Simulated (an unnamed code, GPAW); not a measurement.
## Energy-loss spectra of CaHfP2 (model structure) at finite momentum

What would EELS show for CaHfP2 (model structure) at finite q? The cell was made here by substitution or stacking, whether or not such a phase is known. It was built so: All N replaced by P and Sr replaced by Ca in the R-3m structure of SrHfN2. The cell is first relaxed with the unnamed code.

Method: DFT, PBE, plane-wave PAW (GPAW data sets), scalar-relativistic, RPA, finite momentum transfer, in GPAW 26.7.0.

## 1. The starting structure

Symmetry: R-3m, No. 166, trigonal system. Conventional cell: a = 3.669 Å, b = 3.669 Å, c = 19.421 Å, α = 90.00°, β = 90.00°, γ = 120.00°. Nearest to Hf lie 6 P at 2.48 Å. Nearest to Ca lie 6 P at 2.88 Å. Nearest to P lie 3 Hf at 2.48 Å and 3 Ca at 2.88 Å. All N replaced by P and Sr replaced by Ca in the R-3m structure of SrHfN2. Farther neighbours are not listed.

## 2. Relaxation

The structure was built or cut out here, so it is relaxed before any spectrum is computed.

This step: DFT, PBE, plane-wave PAW, default files, scalar-relativistic, relaxation (unnamed code).

The input, input.yaml:

```yaml
crystal:
  lattice:
    - [1.8347262305, 1.0592796814, 6.4737481903]
    - [-1.8347262305, 1.0592796814, 6.4737481903]
    - [0.0, -2.1185593678, 6.4737481895]
  atoms:
    - { symbol: Hf, position: [0.5, 0.5, 0.5] }
    - { symbol: Ca, position: [0.0, 0.0, 0.0] }
    - { symbol: P, position: [0.767368, 0.767368, 0.767368] }
    - { symbol: P, position: [0.232632, 0.232632, 0.232632] }
kpoints:
  mp_grid: { grid: [7, 7, 7] }
scf:
  occupations: { method: fermi_dirac, width: 0.05 }
hamiltonian:
  xc: pbe
output:
  forces: true
  stress: true
relax:
  f_tol: 0.02
  max_steps: 50
  cell: {}
```

Command:

```
$ dft run input.yaml --threads 1 --pin off --max-ram 4096MiB --backend cpu --events-out ev --progress --plain --runs-dir out
```

Numbers of over 12 decimals in the logs are rounded to 6 here.

Log:

```text
[...]
cell:  # Å, volume = 83.8235 Å³
    - [1.914837, 1.105531, 6.599510]
    - [-1.914837, 1.105531, 6.599510]
    - [0, -2.211063, 6.599510]
  atoms:
    - { symbol: Hf, position: [0.5, 0.5, 0.500000] }
    - { symbol: Ca, position: [3.8100955933745604e-19, 3.8100955933745604e-19, 3.8100955806690985e-19] }
    - { symbol: P, position: [0.759141, 0.759141, 0.759141] }
    - { symbol: P, position: [0.240859, 0.240859, 0.240859] }
[key lines of the parts left out:]
SCF converged after 7 iterations
Free energy (F): -19054.689694 eV
Fermi energy:    10.881859 eV
P = ⅓ Tr σ = 0.0184 GPa (0.184 kbar)
```

It took 25 s on 1 thread of Arm Neoverse V2, shared host; peak memory 0.41 GiB.

The steps of the relaxation:

```tsv
step	energy less that of the first step (eV)	largest force component (eV/Å)	pressure (GPa)	volume (Å³)
1	0.0000	3.0179	16.74	75.49
2	-0.8304	0.3768	1.18	82.16
3	-0.8443	0.1296	-0.22	84.22
4	-0.8537	0.0033	-0.05	83.88
5	-0.8537	0.0010	0.00	83.82
6*	-0.8558	0.0020	0.02	83.82
```

Relaxation steps marked * repeat the geometry before them on a plane-wave basis chosen anew for their cell, so energy and pressure can jump there.

Forces are held to the 12 operations that the run works with; a distortion that breaks them can't arise in this run.

```tsv
conventional cell, symmetrised	before	after	change
a (Å)	3.669	3.830	+4.4 %
b (Å)	3.669	3.830	+4.4 %
c (Å)	19.421	19.799	+1.9 %
volume (Å³/atom)	18.87	20.96	+11.0 %
```

The atoms that moved most (Å, as changes of fractional coordinates times the final cell):

```tsv
atom	dx	dy	dz	length
P4	0.000	0.000	0.163	0.163
P3	0.000	0.000	-0.163	0.163
```

The relaxed structure:

```xyz
4
Lattice="1.9148 1.1055 6.5995 -1.9148 1.1055 6.5995 0.0000 -2.2111 6.5995" Properties=species:S:1:pos:R:3 pbc="T T T"
Hf    0.0000    0.0000    9.8993
Ca    0.0000    0.0000    0.0000
P     0.0000    0.0000   15.0299
P     0.0000    0.0000    4.7687
```

The relaxation ends with a largest force component of 0.0020 eV/Å and a pressure of 0.02 GPa.

## 3. Ground state

The self-consistent density comes first; it also tells whether there is a gap, which decides the occupations and the need for a Drude term.

This step: DFT, PBE, plane-wave PAW (GPAW data sets), scalar-relativistic, ground state (GPAW 26.7.0).

The input, gs.py:

```python
from ase import Atoms
from ase.dft.bandgap import bandgap
from gpaw import GPAW, PW, FermiDirac

atoms = Atoms(['Hf', 'Ca', 'P', 'P'],
              cell=[[1.914836537812, 1.105531388831, 6.599509516890],
                    [-1.914836537812, 1.105531388831, 6.599509516890],
                    [0.000000000000, -2.211062782848, 6.599509516021]],
              scaled_positions=[[0.500000000000, 0.500000000000, 0.500000000000],
                                [0.000000000000, 0.000000000000, 0.000000000000],
                                [0.759141014800, 0.759141014800, 0.759141014800],
                                [0.240858985200, 0.240858985200, 0.240858985200]],
              pbc=[True, True, True])
atoms.calc = GPAW(mode=PW(500), xc='PBE', kpts={'size': (7, 7, 7), 'gamma': True},
                  occupations=FermiDirac(0.05), maxiter=150, txt='gs.txt')
print('energy (eV)', atoms.get_potential_energy())
print('Fermi level (eV)', atoms.calc.get_fermi_level())
print('valence electrons', atoms.calc.get_number_of_electrons())
print('gap (eV)', bandgap(atoms.calc, output=None)[0])
print('direct gap (eV)', bandgap(atoms.calc, direct=True, output=None)[0])
atoms.calc.write('gs.gpw')
```

Command:

```
$ OMP_NUM_THREADS=1 python gs.py
```

Log:

```text
__  _  _
 | _ |_)|_||  |
 |__||  | ||/\| - 26.7.0

Versions:
  Python: 3.12.14
  ASE:    3.29.0
  Numpy:  2.5.5
  Scipy:  1.18.1
  Libxc:  7.0.0

Input parameters:
  mode=PW(ecut=500.0),
  kpts=MonkhorstPack(size=(7, 7, 7), gamma=True),
  maxiter=150,
  occupations=Occupations(name='fermi-dirac', width=0.05, fixmagmom=False),
  xc=XC(name='PBE')

Diagonalizing LCAO Hamiltonian
Converting LCAO to pw mode

       P

[...]
|          0 |       -55.259 |     2.000 |
|        ... |               |           |
|          5 |       -14.224 |     2.000 |
|          6 |       -14.132 |     2.000 |
[...]
|         20 |         9.714 |     0.000 |
|        ... |               |           |
|         23 |        11.618 |     0.000 |

No gap
No difference between direct/indirect transitions

--- standard output ---
energy (eV) -25.331269
Fermi level (eV) 6.957658
valence electrons 32.0
gap (eV) 0.0
direct gap (eV) 0.0
[key lines of the parts left out:]
Converged in 10 steps
Free energy:     -25.333541
dipole moment: (0.000000, 0.000000, -65.315361)  # |e|*Ang
```

Numbers from this step:

| Property | Result |
| --- | --- |
| energy | -25.33 eV |
| Fermi energy | 6.958 eV |
| electrons | 32 |

There are states at the Fermi level within the smearing, so the occupations stay smeared.

## 4. Bands for the response

The response needs many more empty bands than the density does.

This step: DFT, PBE, plane-wave PAW (GPAW data sets), scalar-relativistic, bands at fixed density (GPAW 26.7.0).

The input, nscf.py:

```python
from ase.dft.bandgap import bandgap
from gpaw import GPAW, FermiDirac

calc = GPAW('gs.gpw').fixed_density(kpts={'size': (10, 10, 10), 'gamma': True}, nbands=62, convergence={'bands': 56},
                                    occupations=FermiDirac(0.05), txt='nscf.txt')
print('gap (eV)', bandgap(calc, output=None)[0])
print('direct gap (eV)', bandgap(calc, direct=True, output=None)[0])
print('top band over the Fermi level (eV)', min(calc.get_eigenvalues(kpt=k)[55] for k in range(len(calc.get_ibz_k_points()))) - calc.get_fermi_level())
calc.write('full.gpw', mode='all')
```

Command:

```
$ OMP_NUM_THREADS=1 python nscf.py
```

Log:

```text
Diagonalizing LCAO Hamiltonian
Converting LCAO to pw mode
convergence criteria:
- Maximum integral of absolute [eigenst]ate change: 4e-08 eV^2 / valence electron
maximum number of iterations: 150

SCF iterations
|iter     |      energy | eigst |  dens |
|iter:   1||             | +3.52 |       |
|iter:   2||             | +2.27 |       |
|iter:   3||             | +1.13 |       |
[...]
|iter:  11||             | -6.37 |       |
|iter:  12||             | -6.97 |       |
|iter:  13||             | -7.42c|       |
SCF steps: 13
  __  _  _
 | _ |_)|_||  |
 |__||  | ||/\| - 26.7.0

Versions:
  Python: 3.12.14
  ASE:    3.29.0
  Numpy:  2.5.5
  Scipy:  1.18.1
  Libxc:  7.0.0

Input parameters:
  mode=PW(ecut=500.0),
  convergence={'bands': 56},
  gpts=array([36, 36, 36]),
  kpts=MonkhorstPack(size=(10, 10, 10), gamma=True),
  maxiter=150,
  nbands=62,
  occupations=Occupations(name='fermi-dirac', width=0.05, fixmagmom=False),
  parallel={},
  xc=XC(name='PBE')

--- standard output ---
gap (eV) 0.0
direct gap (eV) 0.0
top band over the Fermi level (eV) 24.798289
```

## 5. Loss at finite momentum

At finite momentum transfer the loss function −Im 1/ε shows plasmons and single-particle transitions.

This step: DFT, PBE, plane-wave PAW (GPAW data sets), scalar-relativistic, RPA, finite momentum transfer (GPAW 26.7.0).

The input, eels.py:

```python
import numpy as np
from gpaw.response.df import DielectricFunction

df = DielectricFunction('full.gpw', frequencies={'type': 'nonlinear', 'domega0': 0.03, 'omega2': 8},
                        ecut=60,
                        eta=0.2,
                        nbands=56,
                        txt='df.txt')
for i, q_c in enumerate([[0.1000000000, 0.0000000000, 0.0000000000], [0.2000000000, 0.0000000000, 0.0000000000], [0.5000000000, 0.0000000000, 0.0000000000]]):
    df.get_eels_spectrum(xc='RPA', q_c=np.array(q_c), filename=f'eels_{i}.csv')
```

Command:

```
$ OMP_NUM_THREADS=1 python eels.py
```

Log:

```text
Using integrator: PointIntegrator
NonLinearFrequencyDescriptor(from 0.000 to 89.957 eV, 531 points)
Nonperiodic BCs:  [False False False]
Using integrator: PointIntegrator
NonLinearFrequencyDescriptor(from 0.000 to 89.957 eV, 531 points)
Nonperiodic BCs:  [False False False]
Using integrator: PointIntegrator

Calculating chi0 body with:
    Ground state adapter containing:
    Number of spins: 1
    Number of kpoints: 1000
    Number of irreducible kpoints: 116
    Number of completely occupied states: 13
    Number of partially occupied states: 17

    Linear response parametrization:
    q_c: [0.1, 0.0, 0.0]
    Number of frequency points: 531
    Planewave cutoff: 60.0
    Number of bands: 56
    Number of planewaves: 98
    Broadening (eta): 0.2

Integrating chi0 body.

Symmetries of q_c:
    Direct symmetries (Uq -> q): 2
    Indirect symmetries (TUq -> q): 0
In total 2 allowed symmetries.

550 groups of equivalent kpoints. 45.000000% reduction.

Integral kind: spectral function
```

This step gave:

```
centre of weight of the strongest loss peak in the window : 17.90 eV
```

The momentum lies along (0.85, 0.49, 0.17); shown as far as the bands summed reach, 25 eV; sum at mesh points, not converged in k. Table of loss function −Im 1/ε(q,E) by energy loss; read off at these points:

```tsv
energy loss (eV)	q = 0.19 Å⁻¹	q = 0.38 Å⁻¹	q = 0.96 Å⁻¹
0.0	0	0	0
1.0	0.0325	0.0183	0.00921
2.0	0.0543	0.0412	0.0255
3.0	0.124	0.0924	0.0519
4.0	0.101	0.111	0.102
5.0	0.109	0.115	0.150
6.0	0.137	0.139	0.150
7.0	0.188	0.177	0.163
8.0	0.212	0.205	0.221
9.0	0.234	0.249	0.278
10.0	0.318	0.323	0.305
11.0	0.546	0.519	0.319
12.0	0.695	0.605	0.353
13.0	0.676	0.643	0.393
14.0	0.926	0.862	0.502
15.0	1.11	1.05	0.565
16.0	1.70	1.42	0.687
17.0	2.23	1.91	0.882
17.7	2.53	2.17	1.13
18.0	2.47	2.24	1.18
19.0	2.16	2.12	1.18
20.0	1.54	1.65	1.20
20.8	0.855	1.12	1.29
21.0	0.776	1.02	1.28
22.0	0.587	0.744	1.25
23.0	0.436	0.555	1.14
24.0	0.355	0.420	0.839
```

The loss function −Im 1/ε(q,E) (q = 0.19 Å⁻¹) has its highest peak at 17.7 eV.

## 6. What came out

```json
{
  "centre of weight of the strongest loss peak in the window (loss at finite momentum, q = 0.19 per Å)": "17.9 eV"
}
```

**Reading.** At q = 0.19 Å⁻¹ the loss function has distinct maxima near 17.7 eV. Heights and fine structure depend on the k-mesh and the broadening typed. Spin-orbit coupling is left out although heavy atoms are present. The window ends at 25 eV, and stronger loss can lie above it. 

[Machine, clock and banner lines and Python warnings are left out of the logs.]

[Logs are printed without paths, hosts, clocks, repeated set-up lines and the standing remarks that a program may print on its own settings, such as how far it seeks lower states.]

[Hosts, paths, dates, database ids (printed as entryN), source tags and the programs' standing remarks are cut or masked in the printed files.]
